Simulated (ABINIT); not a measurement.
## Excitons of MgH2 (P4_2/mnm): kernels and approximations

Aim: the absorption spectrum of MgH2 (P4_2/mnm) with electron-hole interaction, and what each part of the kernel does.

Program: ABINIT 10.8.3. Level of theory: PBE and many-body steps on it, plane waves. Results are calculated unless marked as measured.

## 1. The structure

The structure is tetragonal, space group P4_2/mnm (No. 136). The conventional cell has a = 4.517 Å, b = 4.517 Å, c = 3.020 Å, α = 90.00°, β = 90.00°, γ = 90.00°. Nearest to Mg lie 6 H at 1.95 Å. Nearest to H lie 3 Mg at 1.95 Å. Farther neighbours are not listed.

The cell and positions come from the Crystallography Open Database and are kept as given unless a step says otherwise.

## 2. Empty states on the mesh, 4×4×4 mesh, 105 bands

This step: ABINIT 10.8.3; DFT, PBE, plane waves, norm-conserving pseudopotentials.

The sums over transitions need many empty states on a uniform mesh; this step solves for them.

run.abi reads:

```
acell 3*1.0 Angstrom
rprim 
  4.516800000000 0.000000000000 0.000000000000
  0.000000000000 4.516800000000 0.000000000000
  0.000000000000 0.000000000000 3.020500000000
ntypat 2
znucl 12 1
natom 6
typat 1 1 2 2 2 2
xred 
  0.000000000000 0.000000000000 0.000000000000
  0.500000000000 0.500000000000 0.500000000000
  0.306000000000 0.306000000000 0.000000000000
  0.194000000000 0.806000000000 0.500000000000
  0.694000000000 0.694000000000 0.000000000000
  0.806000000000 0.194000000000 0.500000000000
pp_dirpath "pseudos"
pseudos "Mg.upf, H.upf"
ecut 38
ngkpt 4 4 4
nshiftk 1
shiftk 0 0 0
kptopt 1
chksymbreak 0
iscf -2
irdden 1
istwfk *1
nband 105
nbdbuf 8
tolwfr 1e-09
nstep 60
prtvol 0
indata_prefix "in"
outdata_prefix "out"
tmpdata_prefix "tmp"
```

On the command line:

```bash
OMP_NUM_THREADS=1 mpirun -n 8 abinit run.abi > log
```

Numbers of over 12 decimals in the logs are rounded to 6 here.

Output:

```text
.Version 10.8.3 of ABINIT. v10.8.2 released Aug 2026.

 Symmetries : space group P4_2/m n m (#136); Bravais tP (primitive tetrag.)
[... echo of the input left out ...]
== DATASET  1 ==================================================================
-   mpi_nproc: 8, omp_nthreads: 1 (-1 if OMP is not activated)

--- !DatasetInfo
iteration_state: {dtset: 1, }
dimensions: {natom: 6, nkpt: 18, mband: 105, nsppol: 1, nspinor: 1, nspden: 1, mpw: 4696, }
cutoff_energies: {ecut:  38.0, pawecutdg:  -1.0, }
[...]
2.37187    2.43689    2.46175    2.46175    2.47988    2.49335    2.50026    2.50371
   2.50371    2.50938    2.50938    2.59618    2.59622    2.60682    2.61692    2.61997
   2.63346
 prteigrs : prtvol=0 or 1, do not print more k-points.

== END DATASET(S) ==============================================================
================================================================================

 -outvars: echo values of variables after computation  --------
            nband         105
             nkpt          18
          spgroup         136
 [... the other variables as echoed above ...]

 Calculation completed.
```

The job ended after 61 s (8 MPI ranks of Arm Neoverse N1, shared host; peak memory 0.63 GiB).

Numbers from this step:

| Item | Value |
| --- | --- |
| gap | 3.895 eV |
| k of the valence top | 0.25, 0, 0 |
| k of the conduction bottom | 0.5, 0.5, 0.5 |
| least direct gap | 4.666 eV |
| k points computed | 18 |
| lowest point of the top converged band, above the valence top | 62.7255 eV |

On this mesh the gap is 3.895 eV.

The density comes from a self-consistent run that is not shown.

## 3. Screening, 4×4×4 mesh, 97 bands, screening to 119.7 eV

The RPA dielectric matrix is built and inverted for each q.

This step: RPA screening on PBE, plane waves, norm-conserving pseudopotentials.

run.abi: that of step 2 with these lines changed.

```diff
@@ -24,10 +24,11 @@
 chksymbreak 0
-iscf -2
-irdden 1
 istwfk *1
-nband 105
-nbdbuf 8
-tolwfr 1e-09
-nstep 60
-prtvol 0
+occopt 1
+irdwfk 1
+optdriver 3
+nband 97
+ecuteps 4.4
+inclvkb 2
+awtr 1
+symchi 1
 indata_prefix "in"
```

Output:

```text
.Version 10.8.3 of ABINIT. v10.8.2 released Aug 2026.

 Symmetries : space group P4_2/m n m (#136); Bravais tP (primitive tetrag.)
[... echo of the input left out ...]
== DATASET  1 ==================================================================
-   mpi_nproc: 8, omp_nthreads: 1 (-1 if OMP is not activated)

--- !DatasetInfo
iteration_state: {dtset: 1, }
dimensions: {natom: 6, nkpt: 18, mband: 97, nsppol: 1, nspinor: 1, nspden: 1, mpw: 4696, }
cutoff_energies: {ecut:  38.0, pawecutdg:  -1.0, }
[...]
--------------------------------------------------------------------------------
[... chi0 elements left out ...]
 For q-point:  0.000010 0.000020 0.000030
  dielectric constant =   3.6542
  dielectric constant without local fields =   4.0547

  Average fulfillment of the sum rule on Im[epsilon] for q-point    1 :     52.34  [%]
[... wings left out ...]
  q-point number  2        q = ( 0.250000, 0.000000, 0.000000) [r.l.u.]
--------------------------------------------------------------------------------
[... chi0 elements left out ...]
  Average fulfillment of the sum rule on Im[epsilon] for q-point    2 :     59.57  [%]

 [... 16 further q-points ...]
```

Elapsed: 1.7 min, on 8 MPI ranks; peak memory 2 GiB; 14 min of CPU time.

Numbers from this step:

* ε∞ with local fields, on this mesh, along the program's q direction: 3.654
* the same without local fields: 4.055
* plasma frequency: 23.17 eV
* plane waves in the screening matrix: 181

Local fields lower ε∞ by 10 %. On a Γ-centred mesh this coarse the value itself is usually too large, while a short band sum pulls it down.

## 4. Self-energy, 4×4×4 mesh, 97 bands, screening to 119.7 eV

The self-energy is evaluated for the states that the input lists, and the levels follow from it, in one-shot runs by the linearised quasiparticle equation.

This step: G0W0 on PBE, plane waves, norm-conserving pseudopotentials.

run.abi: that of step 3 with these lines changed.

```diff
@@ -27,8 +27,21 @@
 irdwfk 1
-optdriver 3
+optdriver 4
 nband 97
+gwcalctyp 0
+ecutsigx 38
+symsigma 1
+nkptgw 4
+kptgw 
+  0.2500000000 0.0000000000 0.0000000000
+  0.5000000000 0.5000000000 0.5000000000
+  0.2500000000 0.2500000000 0.5000000000
+  0.0000000000 0.0000000000 0.0000000000
+bdgw 
+  11 14
+  11 14
+  11 14
+  10 14
 ecuteps 4.4
-inclvkb 2
-awtr 1
-symchi 1
+irdscr 1
+ppmodel 1
 indata_prefix "in"
```

Output:

```text
.Version 10.8.3 of ABINIT. v10.8.2 released Aug 2026.

 Symmetries : space group P4_2/m n m (#136); Bravais tP (primitive tetrag.)
[... echo of the input left out ...]
== DATASET  1 ==================================================================
-   mpi_nproc: 8, omp_nthreads: 1 (-1 if OMP is not activated)

--- !DatasetInfo
iteration_state: {dtset: 1, }
dimensions: {natom: 6, nkpt: 18, mband: 97, nsppol: 1, nspinor: 1, nspden: 1, mpw: 4696, }
cutoff_energies: {ecut:  38.0, pawecutdg:  -1.0, }
[...]
Band     E0 <VxcDFT>   SigX SigC(E0)      Z dSigC/dE  Sig(E)    E-E0       E
[...]
13   5.207  -6.816  -2.910  -3.354   0.829  -0.206  -6.359   0.458   5.665
       14   5.547  -9.978  -5.729  -3.278   0.814  -0.228  -9.188   0.790   6.337

== END DATASET(S) ==============================================================
================================================================================

 -outvars: echo values of variables after computation  --------
           etotal      0.0000000000E+00
            nband          97
             nkpt          18
          spgroup         136
 [... the other variables as echoed above ...]

 Calculation completed.
```

Elapsed: 23 s, on 8 MPI ranks; peak memory 1.7 GiB.

This step gave:

```yaml
g0w0_gap_on_the_mesh: 5.868 eV
starting_gap_on_the_mesh: 3.895 eV
k_of_the_valence_top: 0.25, 0, 0
k_of_the_conduction_bottom: 0.5, 0.5, 0.5
least_direct_g0w0_gap_on_the_computed_points: 6.695 eV
```

The gap on the mesh goes from 3.90 eV to 5.87 eV, a correction of +1.97 eV.

The gap opens by 1.973 eV; the next steps shift the empty bands rigidly by 1.973 eV. The least direct G0W0 gap is 6.695 eV, so this shift leaves the direct transitions −0.06 eV off.

## 5. Excitons

Light makes an electron and a hole together. The Bethe-Salpeter equation adds their screened attraction and their exchange, in a window of bands around the gap.

This step: Bethe-Salpeter equation on PBE with a scissors shift, plane waves, norm-conserving pseudopotentials.

run.abi: that of step 4 with these lines changed.

```diff
@@ -27,21 +27,17 @@
 irdwfk 1
-optdriver 4
-nband 97
-gwcalctyp 0
-ecutsigx 38
-symsigma 1
-nkptgw 4
-kptgw 
-  0.2500000000 0.0000000000 0.0000000000
-  0.5000000000 0.5000000000 0.5000000000
-  0.2500000000 0.2500000000 0.5000000000
-  0.0000000000 0.0000000000 0.0000000000
-bdgw 
-  11 14
-  11 14
-  11 14
-  10 14
-ecuteps 4.4
+optdriver 99
+bs_calctype 1
+mbpt_sciss 1.973 eV
+bs_loband 9
+nband 18
+bs_exchange_term 1
+bs_coulomb_term 11
+bs_coupling 0
+bs_algorithm 1
+bs_freq_mesh 0 13 0.1 eV
+zcut 0.15 eV
+ecuteps 4
+ecutwfn 19
+inclvkb 2
 irdscr 1
-ppmodel 1
 indata_prefix "in"
```

Output:

```text
.Version 10.8.3 of ABINIT. v10.8.2 released Aug 2026.

 Symmetries : space group P4_2/m n m (#136); Bravais tP (primitive tetrag.)
[... echo of the input left out ...]
== DATASET  1 ==================================================================
-   mpi_nproc: 8, omp_nthreads: 1 (-1 if OMP is not activated)

--- !DatasetInfo
iteration_state: {dtset: 1, }
dimensions: {natom: 6, nkpt: 18, mband: 18, nsppol: 1, nspinor: 1, nspden: 1, mpw: 1663, }
cutoff_energies: {ecut:  19.0, pawecutdg:  -1.0, }
electrons: {nelect:   2.40000000E+01, charge:   0.00000000E+00, occopt:   1.00000000E+00, tsmear:   1.00000000E-02, }

 Exciton: Calculation of dielectric properties by solving the Bethe-Salpeter equation
 in frequency domain and reciprocal space on a transitions basis set.
 Based on a program developed by L. Reining, V. Olevano, F. Sottile,
 S. Albrecht, and G. Onida. Incorporated in ABINIT by M. Giantomassi.

.Using double precision arithmetic ; gwpc =  8

[... cell and pseudopotentials left out ...]
--------------------------------------------------------------------------------

 ==== K-mesh for the wavefunctions ====
 Number of points in the irreducible wedge :    18
[... list of points left out ...]
 Together with 16 symmetry operations and time-reversal symmetry
 yields    64 points in the full Brillouin Zone.

 ==== Q-mesh for the screening function ====
 Number of points in the irreducible wedge :    18
[... list of points left out ...]
 Together with 16 symmetry operations and time-reversal symmetry
 yields    64 points in the full Brillouin Zone.

 vcoul_init : cutoff-mode = AUXILIARY_FUNCTION
 q-points for optical limit:   1
     1)      0.000010    0.000020    0.000030
 setmesh: FFT mesh size selected  =    30x   30x   20
          total number of points  =        18000

 ==== Fundamental parameters for the solution of the Bethe-Salpeter equation: ====
 Algorithm: Direct diagonalization.
 Dimension of the v, W matrices,  npweps  = 161
 Cutoff for the wavefunctions,    npwwfn  = 1663
 Number of k-points in the IBZ,   nkibz   = 18
 Highest empty band included,     nband   = 18
 === Spin UP ===
 Number of resonant transitions          1536
 Lowest occupied state                   9
 Highest occupied state                  12
 Lowest unoccupied state                 13
 Highest unoccupied state                18
 Minimum frequency [eV]           Emin    =   0.00
 Maximum frequency [eV]           Emax    =  13.00
 Frequency step [eV]              dE      =   0.10
 Lorentzian broadening [eV]       eta     =   0.15
 RPA L0 with KS energies and KS wavefunctions
 Scissors operator energy [eV] =          1.97
 Local fields effects (v term) included
 Excitonic effects (W term) included
 Full W_GG' included
 W is read from an external SCR file
 Resonant-only calculation (Hermitian case)

 Calculating epsilon_Macro(q-->0,w), along the following directions:
 q = (  1.358469  0.000000  0.000000) [r.l.u.]
 q = (  0.000000  1.358469  0.000000) [r.l.u.]
 q = (  0.000000  0.000000  0.908443) [r.l.u.]
 q = (  1.358469  0.000000  0.000000) [r.l.u.]
 q = (  0.000000  1.358469  0.000000) [r.l.u.]
 q = (  0.000000  0.000000  0.908443) [r.l.u.]
 Number of electrons calculated from density =   23.9111; Expected =   24.0000
 average of density, n =  0.057499
 r_s =    1.6072
 omega_plasma =   23.1306 [eV]

. Writing resonant excitonic Hamiltonian on file out_BSR; file size=   0.02 [Gb].
 Direct diagonalization of the resonant excitonic Hamiltonian, Matrix size= 1536
. Using LAPACK sequential version.
 Excitonic eigenvalues in eV up to n=   32
   5.91924   5.95389   5.99775   6.00366   6.01747   6.03409   6.05654   6.05796
   6.12050   6.12551   6.12957   6.13257   6.18613   6.20148   6.20319   6.21048
   6.35776   6.38733   6.39212   6.43405   6.52836   6.53180   6.53416   6.55036
   6.55518   6.56010   6.56198   6.56719   6.56884   6.57597   6.58558   6.59102

 First excitonic eigenvalue=    5.92 [eV]
 Last  excitonic eigenvalue=   20.42 [eV]

 GW  direct gap       6.64  0.00 [eV]
 EXC direct gap       5.92  0.00 [eV]
 EXC binding energy   0.72  0.00 [eV]

 Excitonic eigenvalues up to the GW energy gap [eV]
  1 (  5.92  0.00)
  2 (  5.95  0.00)
  3 (  6.00  0.00)
  4 (  6.00  0.00)
  5 (  6.02  0.00)
  6 (  6.03  0.00)
[...]
35 (  6.60  0.00)
 36 (  6.60  0.00)
 37 (  6.60  0.00)

 Macroscopic dielectric function:
 omega [eV] <KS_RPA_nlf>  <GW_RPA_nlf>  <BSE>
   0.0000   3.8996   0.0000   3.2284   0.0000   3.6659   0.0000
   0.1000   3.9003   0.0021   3.2287   0.0009   3.6664   0.0016
   0.2000   3.9025   0.0043   3.2296   0.0019   3.6680   0.0032
   0.3000   3.9060   0.0064   3.2312   0.0028   3.6707   0.0048
   0.4000   3.9110   0.0086   3.2333   0.0037   3.6744   0.0064
   0.5000   3.9175   0.0108   3.2361   0.0047   3.6792   0.0080
   0.6000   3.9254   0.0131   3.2396   0.0056   3.6851   0.0097
   0.7000   3.9349   0.0154   3.2437   0.0066   3.6921   0.0114
   0.8000   3.9459   0.0177   3.2484   0.0076   3.7002   0.0131
   0.9000   3.9585   0.0201   3.2538   0.0086   3.7095   0.0148

 Writing KS-RPA macroscopic dielectric function without local fields to file: out_RPA_NLF_MDF
 Writing GW-RPA macroscopic dielectric function without local fields to file: out_GW_NLF_MDF
 Writing EXC Macroscopic dielectric function to file: out_EXC_MDF

== END DATASET(S) ==============================================================
================================================================================

 -outvars: echo values of variables after computation  --------
           etotal      0.0000000000E+00
            nband          18
             nkpt          18
          spgroup         136
 [... the other variables as echoed above ...]

 Calculation completed.
```

Wall time 90 s (8 MPI ranks); peak memory 1.1 GiB.

This step gave:

* direct gap of the transition levels: 6.638 eV
* transitions in the window: 1536
* first strong exciton (over a fiftieth of the strongest listed): 5.919 eV
* lowest state: 5.919 eV
* binding of the lowest state below the direct gap: 0.7191 eV
* Coulomb term of one mesh cell: 0.7083 eV

The binding is 1.0 times the screened Coulomb term of one mesh cell (0.71 eV), so it is not shown settled.

The lowest state lies at 5.919 eV, 0.719 eV under the direct gap.

Lines within 3 meV are set at the lowest of them, and the highest group, which the list may cut short, is left out. Exciton lines, with heights relative to the strongest:

```
position (eV)  lines merged  oscillator strength, relative
        5.919             1                            100
        5.954             1                             99
        5.998             1                             29
        6.004             1                             13
        6.018             1                             10
        6.034             1                            4.3
        6.056             2                            2.0
        6.120             1                             36
        6.125             1                             46
        6.130             1                             11
        6.133             1                            0.1
        6.186             1                             18
        6.202             2                             15
```

The ε₂ has structure finer than the step of the table below, so its rows give means over 0.5 eV, whole bins alone (the curve runs from 0 to 13 eV). Peaks (eV: height): BSE 6.80: 24.9; no electron-hole interaction 7.80: 13.9; Kohn-Sham, no shift 5.80: 13.4.

Mean over the three Cartesian directions of q; broadening 0.15 eV; transition window only. Limits: finite bands, cutoff and mesh; coarse k mesh; exciton not shown settled in the k mesh. The ε₂ by photon energy; means over each step:

```
photon energy (eV)      BSE  no electron-hole interaction  Kohn-Sham, no shift
               0.5  0.00806                       0.00470               0.0109
               1.0   0.0166                       0.00962               0.0227
               1.5   0.0264                        0.0150               0.0366
               2.0   0.0381                        0.0211               0.0546
               2.5   0.0532                        0.0284               0.0796
               3.0   0.0738                        0.0376                0.119
               3.5    0.104                        0.0495                0.190
               4.0    0.152                        0.0659                0.374
               4.5    0.241                        0.0901                 1.63
               5.0    0.444                         0.129                 2.98
               5.5     1.35                         0.202                 5.55
               6.0     5.85                         0.399                 12.2
               6.5     10.2                          1.77                 10.3
               7.0     15.8                          2.99                 5.05
               7.5     6.90                          6.01                 4.91
               8.0     4.78                          12.2                 3.68
               8.5     2.82                          10.1                 3.00
               9.0     2.81                          4.87                 2.26
               9.5     1.93                          4.90                 2.06
              10.0     1.61                          3.63                 1.60
              10.5     1.29                          2.94                 1.24
              11.0     1.01                          2.24                0.612
              11.5    0.799                          2.06                0.784
              12.0    0.410                          1.58                0.541
              12.5    0.445                          1.19                0.335
```

[end of part 1 of 3]

[Paths, hosts, dates, memory and timing lines, banners, echoed tables and standing remarks are left out of the program output.]

[Logs are printed without paths, hosts, clocks, repeated set-up lines and the standing remarks that a program may print on its own settings, such as how far it seeks lower states.]

[Runs of the session that timed out or met a known fault of the program may be left out.]

[Hosts, paths, dates, database ids (printed as entryN), source tags and the programs' standing remarks are cut or masked in the printed files.]

[G0W0 gaps are taken among the corrected bands and points alone; a level outside them can change the order at an edge.]

[Where the unnamed code stands beside ABINIT at settings called matched, ABINIT's density can come from a denser mesh and the files from another edition; pairs whose starting gaps differed by over 0.03 eV were left out, so agreement reads better than it is.]
